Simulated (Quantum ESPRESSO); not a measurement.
# Collinear magnetic orders of BaMn2P2 with Quantum ESPRESSO

Aim: find out which collinear order of BaMn2P2 costs least.

Method: PBEsol; plane waves with GBRV 1.5 PBEsol potentials, no spin-orbit coupling, in Quantum ESPRESSO 7.5.

Experimental background.

For BaMn2P2, tetragonal ThCr2Si2-type (quoted from earlier work), “Nature of the Magnetic Order in BaMn2As2” (2009, arxiv:0907.4094) quotes earlier work: moment (ordered moment per Mn) 4.2 ± 0.1 μB [literature value cited for comparison; measurement temperature and sample form not stated …].

Most raw output is cut from this account.

## (1) Starting point

It takes space group I4/mmm (No. 139, tetragonal). The conventional cell has a = 4.037 Å, b = 4.037 Å, c = 13.061 Å, α = 90.00°, β = 90.00°, γ = 90.00°. Ba has 8 P at 3.41 Å nearest. Mn has 4 P at 2.46 Å nearest. P has 4 Mn at 2.46 Å and 4 Ba at 3.41 Å nearest. Farther neighbours are not listed.

As a file:

```cif
data_structure
_symmetry_space_group_name_H-M 'I4/mmm'
_symmetry_Int_Tables_number 139
_cell_length_a 4.0370
_cell_length_b 4.0370
_cell_length_c 13.0610
_cell_angle_alpha 90.000
_cell_angle_beta 90.000
_cell_angle_gamma 90.000
_cell_volume 212.86
loop_
_atom_site_label
_atom_site_type_symbol
_atom_site_symmetry_multiplicity
_atom_site_Wyckoff_symbol
_atom_site_fract_x
_atom_site_fract_y
_atom_site_fract_z
_atom_site_occupancy
Ba1 Ba 2 a 0.00000 0.00000 0.00000 1
Mn1 Mn 4 d 0.00000 0.50000 0.25000 1
P1 P 4 e 0.00000 0.00000 0.35700 1
```

The cell comes from the Crystallography Open Database.

## (2) Run 1 (ferro ++)

The signs are those of the starting moments on the seeded atoms, the atoms that are given a moment.

pw.in

```
&CONTROL
  calculation = 'scf'
  prefix = 'pwscf'
  outdir = './tmp'
  pseudo_dir = './pseudo'
  disk_io = 'nowf'
/
&SYSTEM
  ibrav = 0
  celldm(1) = 8
  nat = 5
  ntyp = 3
  ecutwfc = 40
  ecutrho = 280
  nbnd = 38
  occupations = 'smearing'
  smearing = 'fd'
  degauss = 0.00367493
  nspin = 2
  starting_magnetization(1) = 0
  starting_magnetization(2) = 0.2333
  starting_magnetization(3) = 0
/
&ELECTRONS
  conv_thr = 1d-08
  electron_maxstep = 150
  mixing_beta = 0.3
/
ATOMIC_SPECIES
Ba    137.3270 ba_pbesol_v1.uspp.F.UPF
Mn     54.9380 mn_pbesol_v1.5.uspp.F.UPF
P      30.9738 p_pbesol_v1.5.uspp.F.UPF
CELL_PARAMETERS alat
  -0.4768015228196    0.4768015228196    1.5426070571086
   0.4768015228196   -0.4768015228196    1.5426070571086
   0.4768015228196    0.4768015228196   -1.5426070571086
ATOMIC_POSITIONS crystal
Ba      0.0000000000    0.0000000000    0.0000000000
Mn      0.7500000000    0.2500000000    0.5000000000
Mn      0.2500000000    0.7500000000    0.5000000000
P       0.3570000000    0.3570000000    0.0000000000
P       0.6430000000    0.6430000000    0.0000000000
K_POINTS automatic
10 10 10 0 0 0
```

Run with:

```sh
> OMP_NUM_THREADS=1 mpirun -n 4 pw.x -nk 4 -in pw.in > pw.out
```

Elapsed: 7.4 min, on 4 MPI ranks of Arm Neoverse V2, shared host; peak memory 1 GiB; 30 min of CPU time.

Spin moment in the atom's sphere by atom:

```csv
atom,spin moment in the atom's sphere (μB)
Ba1,0.00
Mn2,2.48
Mn3,2.48
P4,-0.10
P5,-0.10
```

Numbers from this step:

- smearing term TS: 0.04751 eV
- magnetization: 5.046 μB
- absolute magnetization: 5.718 μB
- final state: ferromagnetic

Spin density in the ac plane of the conventional cell at fractional y = 0.000, with atoms of Ba and Mn and P within 0.2 Å of it.

Values in e/Å³, 24 rows by 14 columns, each cell a mean:
```
 0.0  0.0  0.0  0.0  0.0  0.0  0.0  0.0  0.0  0.0  0.0  0.0  0.0  0.0
 0.0  0.0  0.0  0.0  0.0  0.0  0.0  0.0  0.0  0.0  0.0  0.0  0.0  0.0
 0.0  0.0  0.0  0.0  0.0  0.0  0.0  0.0  0.0  0.0  0.0  0.0  0.0  0.0
 0.0  0.0  0.0  0.0  0.0  0.0  0.0  0.0  0.0  0.0  0.0  0.0  0.0  0.0
 0.0  0.0  0.0  0.0  0.1  0.2  0.4  0.6  0.3  0.2  0.1  0.0  0.0  0.0
 0.0  0.0  0.0  0.1  0.3  1.1  2.8  3.4  2.2  0.6  0.1  0.0  0.0  0.0
 0.0  0.0  0.0  0.0  0.2  0.8  2.1  2.5  1.5  0.5  0.1  0.0  0.0  0.0
 0.0  0.0  0.0  0.0  0.0  0.1  0.2  0.2  0.2  0.1  0.0  0.0  0.0  0.0
-0.1  0.0  0.0  0.0  0.0  0.0  0.0  0.0  0.0  0.0  0.0  0.0  0.0  0.0
 0.0  0.0  0.0  0.0  0.0  0.0  0.0  0.0  0.0  0.0  0.0  0.0  0.0  0.0
 0.0  0.0  0.0  0.0  0.0  0.0  0.0  0.0  0.0  0.0  0.0  0.0  0.0  0.0
 0.0  0.0  0.0  0.0  0.0  0.0  0.0  0.0  0.0  0.0  0.0  0.0  0.0  0.0
 0.0  0.0  0.0  0.0  0.0  0.0  0.0  0.0  0.0  0.0  0.0  0.0  0.0  0.0
 0.0  0.0  0.0  0.0  0.0  0.0  0.0  0.0  0.0  0.0  0.0  0.0  0.0  0.0
 0.0  0.0  0.0  0.0  0.0  0.0  0.0  0.0  0.0  0.0  0.0  0.0  0.0  0.0
-0.1  0.0  0.0  0.0  0.0  0.0  0.0  0.0  0.0  0.0  0.0  0.0  0.0  0.0
 0.0  0.0  0.0  0.0  0.1  0.2  0.4  0.6  0.3  0.1  0.0  0.0  0.0  0.0
 0.0  0.0  0.0  0.1  0.3  1.2  2.9  3.4  2.2  0.6  0.1  0.0  0.0  0.0
 0.0  0.0  0.0  0.1  0.2  0.8  2.0  2.4  1.5  0.5  0.1  0.0  0.0  0.0
 0.0  0.0  0.0  0.0  0.1  0.1  0.2  0.2  0.2  0.1  0.0  0.0  0.0  0.0
 0.0  0.0  0.0  0.0  0.0  0.0  0.0  0.0  0.0  0.0  0.0  0.0  0.0  0.0
 0.0  0.0  0.0  0.0  0.0  0.0  0.0  0.0  0.0  0.0  0.0  0.0  0.0  0.0
 0.0  0.0  0.0  0.0  0.0  0.0  0.0  0.0  0.0  0.0  0.0  0.0  0.0  0.0
 0.0  0.0  0.0  0.0  0.0  0.0  0.0  0.0  0.0  0.0  0.0  0.0  0.0  0.0
```
Columns run along a (4.0 Å), rows up along c (13.1 Å), edges of the conventional cell, whose origin can differ from the input's. Atoms in or near the plane, at fractional coordinates: Ba at (0.00, 0.00), Mn at (0.50, 0.75), Mn at (0.50, 0.25), P at (0.00, 0.36), P at (0.00, 0.64).

Valence density in the ac plane of the conventional cell at fractional y = 0.000, with atoms of Ba and Mn and P within 0.2 Å of it. It is the smooth field of the valence electrons, not physical close to the nuclei.

Ten steps, logarithmic in the rise over the least value, from '0' (-1 e/Å³) to '9' (14 e/Å³), each cell a mean:
```
45554333334554
55443333333445
33333333333333
33333333333333
33334466543333
33345899964333
44445799864444
44444445444444
54444333334444
44443333334444
44333333333344
33333333333333
33333333333333
44433333333444
44444333334444
54444333344444
44444566544444
44445899964444
33334799864333
33333445443333
33333333333333
44333333333334
55543333334455
04554333334553
```
Columns run along a (4.0 Å), rows up along c (13.1 Å), edges of the conventional cell, whose origin can differ from the input's. Atoms in or near the plane, at fractional coordinates: Ba at (0.00, 0.00), Mn at (0.50, 0.75), Mn at (0.50, 0.25), P at (0.00, 0.36), P at (0.00, 0.64).

## (3) Start 2: antiferro +−

pw.in: that of step 2 with these lines changed.

```diff
@@ -11,6 +11,6 @@
   nat = 5
-  ntyp = 3
+  ntyp = 4
   ecutwfc = 40
   ecutrho = 280
-  nbnd = 38
+  nbnd = 34
   occupations = 'smearing'
@@ -21,3 +21,4 @@
   starting_magnetization(2) = 0.2333
-  starting_magnetization(3) = 0
+  starting_magnetization(3) = -0.2333
+  starting_magnetization(4) = 0
 /
@@ -30,3 +31,4 @@
 Ba    137.3270 ba_pbesol_v1.uspp.F.UPF
-Mn     54.9380 mn_pbesol_v1.5.uspp.F.UPF
+Mn1    54.9380 mn_pbesol_v1.5.uspp.F.UPF
+Mn2    54.9380 mn_pbesol_v1.5.uspp.F.UPF
 P      30.9738 p_pbesol_v1.5.uspp.F.UPF
@@ -38,4 +40,4 @@
 Ba      0.0000000000    0.0000000000    0.0000000000
-Mn      0.7500000000    0.2500000000    0.5000000000
-Mn      0.2500000000    0.7500000000    0.5000000000
+Mn1     0.7500000000    0.2500000000    0.5000000000
+Mn2     0.2500000000    0.7500000000    0.5000000000
 P       0.3570000000    0.3570000000    0.0000000000
```

Run time: 4.9 min. Hardware: 4 MPI ranks; peak memory 1.1 GiB; 20 min of CPU time.

Spin moment in the atom's sphere by atom:

```csv
atom,spin moment in the atom's sphere (μB)
Ba1,0.00
Mn2,3.28
Mn3,-3.28
P4,0.00
P5,0.00
```

This step gave:

* smearing term TS: 0.003106 eV
* magnetization: 0 μB
* absolute magnetization: 7.477 μB
* final state: antiferromagnetic

Spin density in the ac plane of the conventional cell at fractional y = 0.000, with atoms of Ba and Mn and P within 0.2 Å of it.

Values in e/Å³, 24 rows by 14 columns, each cell a mean:
```
 0.0  0.0  0.0  0.0  0.0  0.0  0.0  0.0  0.0  0.0  0.0  0.0  0.0  0.0
 0.0  0.0  0.0  0.0  0.0  0.0  0.0  0.0  0.0  0.0  0.0  0.0  0.0  0.0
 0.0  0.0  0.0  0.0  0.0  0.0  0.0  0.0  0.0  0.0  0.0  0.0  0.0  0.0
 0.0  0.0  0.0  0.0  0.0  0.0  0.0  0.1  0.0  0.0  0.0  0.0  0.0  0.0
 0.0  0.0  0.0  0.1  0.1  0.3  0.6  0.7  0.4  0.2  0.1  0.0  0.0  0.0
 0.0  0.0  0.0  0.1  0.3  1.3  3.5  4.3  2.5  0.7  0.2  0.1  0.0  0.0
 0.0  0.0  0.0  0.1  0.2  0.9  2.6  3.2  1.9  0.5  0.1  0.0  0.0  0.0
 0.0  0.0  0.0  0.0  0.0  0.1  0.2  0.3  0.2  0.1  0.0  0.0  0.0  0.0
 0.0  0.0  0.0  0.0  0.0  0.0  0.0  0.0  0.0  0.0  0.0  0.0  0.0  0.0
 0.0  0.0  0.0  0.0  0.0  0.0  0.0  0.0  0.0  0.0  0.0  0.0  0.0  0.0
 0.0  0.0  0.0  0.0  0.0  0.0  0.0  0.0  0.0  0.0  0.0  0.0  0.0  0.0
 0.0  0.0  0.0  0.0  0.0  0.0  0.0  0.0  0.0  0.0  0.0  0.0  0.0  0.0
 0.0  0.0  0.0  0.0  0.0  0.0  0.0  0.0  0.0  0.0  0.0  0.0  0.0  0.0
 0.0  0.0  0.0  0.0  0.0  0.0  0.0  0.0  0.0  0.0  0.0  0.0  0.0  0.0
 0.0  0.0  0.0  0.0  0.0  0.0  0.0  0.0  0.0  0.0  0.0  0.0  0.0  0.0
 0.0  0.0  0.0  0.0  0.0  0.0  0.0 -0.1  0.0  0.0  0.0  0.0  0.0  0.0
 0.0  0.0  0.0  0.0 -0.1 -0.2 -0.6 -0.7 -0.4 -0.2  0.0  0.0  0.0  0.0
 0.0  0.0  0.0 -0.1 -0.3 -1.3 -3.6 -4.4 -2.7 -0.7 -0.2  0.0  0.0  0.0
 0.0  0.0  0.0 -0.1 -0.3 -0.9 -2.4 -3.1 -1.7 -0.6 -0.2 -0.1  0.0  0.0
 0.0  0.0  0.0  0.0 -0.1 -0.2 -0.3 -0.3 -0.2 -0.1 -0.1  0.0  0.0  0.0
 0.0  0.0  0.0  0.0  0.0  0.0  0.0  0.0  0.0  0.0  0.0  0.0  0.0  0.0
 0.0  0.0  0.0  0.0  0.0  0.0  0.0  0.0  0.0  0.0  0.0  0.0  0.0  0.0
 0.0  0.0  0.0  0.0  0.0  0.0  0.0  0.0  0.0  0.0  0.0  0.0  0.0  0.0
 0.0  0.0  0.0  0.0  0.0  0.0  0.0  0.0  0.0  0.0  0.0  0.0  0.0  0.0
```
Columns run along a (4.0 Å), rows up along c (13.1 Å), edges of the conventional cell, whose origin can differ from the input's. Atoms in or near the plane, at fractional coordinates: Ba at (0.00, 0.00), Mn at (0.50, 0.75), Mn at (0.50, 0.25), P at (0.00, 0.36), P at (0.00, 0.64).

Valence density in the ac plane of the conventional cell at fractional y = 0.000, with atoms of Ba and Mn and P within 0.2 Å of it. It is the smooth field of the valence electrons, not physical close to the nuclei.

Ten steps, logarithmic in the rise over the least value, from '_' (-1 e/Å³) to '@' (15 e/Å³), each cell a mean:
```
==++++++==----------==++++==
++++====--------------====++
----------------------------
----------------------------
--------====****++==--------
------==++%%@@@@@@**==------
========++##@@@@%%**========
==============++============
++========----------========
========------------========
====--------------------====
----------------------------
----------------------------
======----------------======
==========----------========
++========--------==========
==========++****++==========
========++%%@@@@@@**========
--------==##@@@@%%**==------
----------====++====--------
----------------------------
====----------------------==
++++++==------------====++++
__==++++==----------==++++--
```
Columns run along a (4.0 Å), rows up along c (13.1 Å), edges of the conventional cell, whose origin can differ from the input's. Atoms in or near the plane, at fractional coordinates: Ba at (0.00, 0.00), Mn at (0.50, 0.75), Mn at (0.50, 0.25), P at (0.00, 0.36), P at (0.00, 0.64).

## (4) Run 3 (no spin polarisation)

pw.in

```
&CONTROL
  calculation = 'scf'
  prefix = 'pwscf'
  outdir = './tmp'
  pseudo_dir = './pseudo'
  disk_io = 'nowf'
/
&SYSTEM
  ibrav = 0
  celldm(1) = 8
  nat = 5
  ntyp = 3
  ecutwfc = 40
  ecutrho = 280
  nbnd = 34
  occupations = 'smearing'
  smearing = 'fd'
  degauss = 0.00367493
/
&ELECTRONS
  conv_thr = 1d-08
  electron_maxstep = 150
  mixing_beta = 0.3
/
ATOMIC_SPECIES
Ba    137.3270 ba_pbesol_v1.uspp.F.UPF
Mn     54.9380 mn_pbesol_v1.5.uspp.F.UPF
P      30.9738 p_pbesol_v1.5.uspp.F.UPF
CELL_PARAMETERS alat
  -0.4768015228196    0.4768015228196    1.5426070571086
   0.4768015228196   -0.4768015228196    1.5426070571086
   0.4768015228196    0.4768015228196   -1.5426070571086
ATOMIC_POSITIONS crystal
Ba      0.0000000000    0.0000000000    0.0000000000
Mn      0.7500000000    0.2500000000    0.5000000000
Mn      0.2500000000    0.7500000000    0.5000000000
P       0.3570000000    0.3570000000    0.0000000000
P       0.6430000000    0.6430000000    0.0000000000
K_POINTS automatic
10 10 10 0 0 0
```

It took 2.4 min on 4 MPI ranks; peak memory 0.71 GiB; 9.4 min of CPU time.

This step gave:

```
smearing term TS : 0.07333 eV
final state      : non-magnetic (no spin polarisation)
```

## (5) The states side by side

An order is kept where moments of 0.15 μB or more survive with the typed signs; meshes match where a doubled cell samples the same k points as the first cell.

Orders:

```csv
start,final state,typed order kept,energy over the lowest (meV a seeded atom),largest site moment (μB),net moment (μB a cell of the first run),mesh matched,CPU time (s)
ferro ++,ferromagnetic,yes,358.3,2.483,5.046,yes,1772
antiferro +-,antiferromagnetic,yes,0,3.28,0,yes,1173
no spin polarisation,non-magnetic,-,721.5,0,0,yes,565.5
```

## (6) The lowest state again, with its states saved

pw.in

```
&CONTROL
  calculation = 'scf'
  prefix = 'pwscf'
  outdir = './tmp'
  pseudo_dir = './pseudo'
  disk_io = 'low'
/
&SYSTEM
  ibrav = 0
  celldm(1) = 8
  nat = 5
  ntyp = 4
  ecutwfc = 40
  ecutrho = 280
  nbnd = 38
  occupations = 'smearing'
  smearing = 'fd'
  degauss = 0.00367493
  nspin = 2
  starting_magnetization(1) = 0
  starting_magnetization(2) = 0.2333
  starting_magnetization(3) = -0.2333
  starting_magnetization(4) = 0
/
&ELECTRONS
  conv_thr = 1d-08
  electron_maxstep = 150
  mixing_beta = 0.3
/
ATOMIC_SPECIES
Ba    137.3270 ba_pbesol_v1.uspp.F.UPF
Mn1    54.9380 mn_pbesol_v1.5.uspp.F.UPF
Mn2    54.9380 mn_pbesol_v1.5.uspp.F.UPF
P      30.9738 p_pbesol_v1.5.uspp.F.UPF
CELL_PARAMETERS alat
  -0.4768015228196    0.4768015228196    1.5426070571086
   0.4768015228196   -0.4768015228196    1.5426070571086
   0.4768015228196    0.4768015228196   -1.5426070571086
ATOMIC_POSITIONS crystal
Ba      0.0000000000    0.0000000000    0.0000000000
Mn1     0.7500000000    0.2500000000    0.5000000000
Mn2     0.2500000000    0.7500000000    0.5000000000
P       0.3570000000    0.3570000000    0.0000000000
P       0.6430000000    0.6430000000    0.0000000000
K_POINTS automatic
10 10 10 0 0 0
```

It took 5.3 min on 4 MPI ranks; peak memory 1.2 GiB; 21 min of CPU time.

Numbers from this step:

* smearing term TS: 0.003105 eV
* magnetization: 0 μB
* absolute magnetization: 7.477 μB
* final state: antiferromagnetic
* largest moment: 3.280 μB

## (7) Another way to count moments

projwfc.x projects the saved states on orthogonalised atomic orbitals of the pseudopotential files.

It took 4.2 s on 4 MPI ranks; peak memory 0.44 GiB; 18 s of CPU time.

```csv
atom,moment in the sphere (μB),Löwdin moment (μB),Löwdin charge (e)
Ba1,0.000,0.000,10.023
Mn2,3.280,3.733,15.232
Mn3,-3.280,-3.733,15.232
P4,0.000,0.000,4.699
P5,0.000,0.000,4.699
```

## (8) What came out

```yaml
lowest_state_found: antiferromagnetic (from antiferro +-)
largest_site_moment: 3.28 μB
next_state_with_moments: ferromagnetic, 358 meV a seeded atom higher
state_without_moments: 722 meV a seeded atom higher
```

What this shows: The largest moment reads 3.28 μB in the sphere and 3.73 μB by Löwdin projection; a site moment hangs on how space is shared out. This is the lowest of 3 collinear or spinless starts, no proof of the ground state. A computed site moment is spin alone and hangs on the region that is counted: the program's spheres do not touch and miss the tail of the moment. Measured moments hold any orbital part as well, and belong to the order of the sample, which need not be the order of this run.

Comparison with the measured values:

| quantity | measured | in the sphere | Löwdin |
| --- | --- | --- | --- |
| moment (Mn) (μB) | 4.2 | 3.28 (-21.9 %) | 3.73 (-11.1 %) |

Measured values from arxiv:0907.4094 (2009).

**Verdict.** For the moment, of the levels listed nearest comes Löwdin (-11.1 %) and farthest in the sphere (-21.9 %). No cell relaxation is part of this session.

[Logs and program files are shortened in this print: banners, set-up blocks, solver, clock and traceback lines can be left out without a mark of their own.]

[Logs are printed without paths, hosts, clocks, repeated set-up lines and the standing remarks that a program may print on its own settings, such as how far it seeks lower states.]

[Hosts, paths, dates, database ids (printed as entryN), source tags and the programs' standing remarks are cut or masked in the printed files.]

[Where a cell is said to come from a database of computed structures, the database is the Materials Project.]
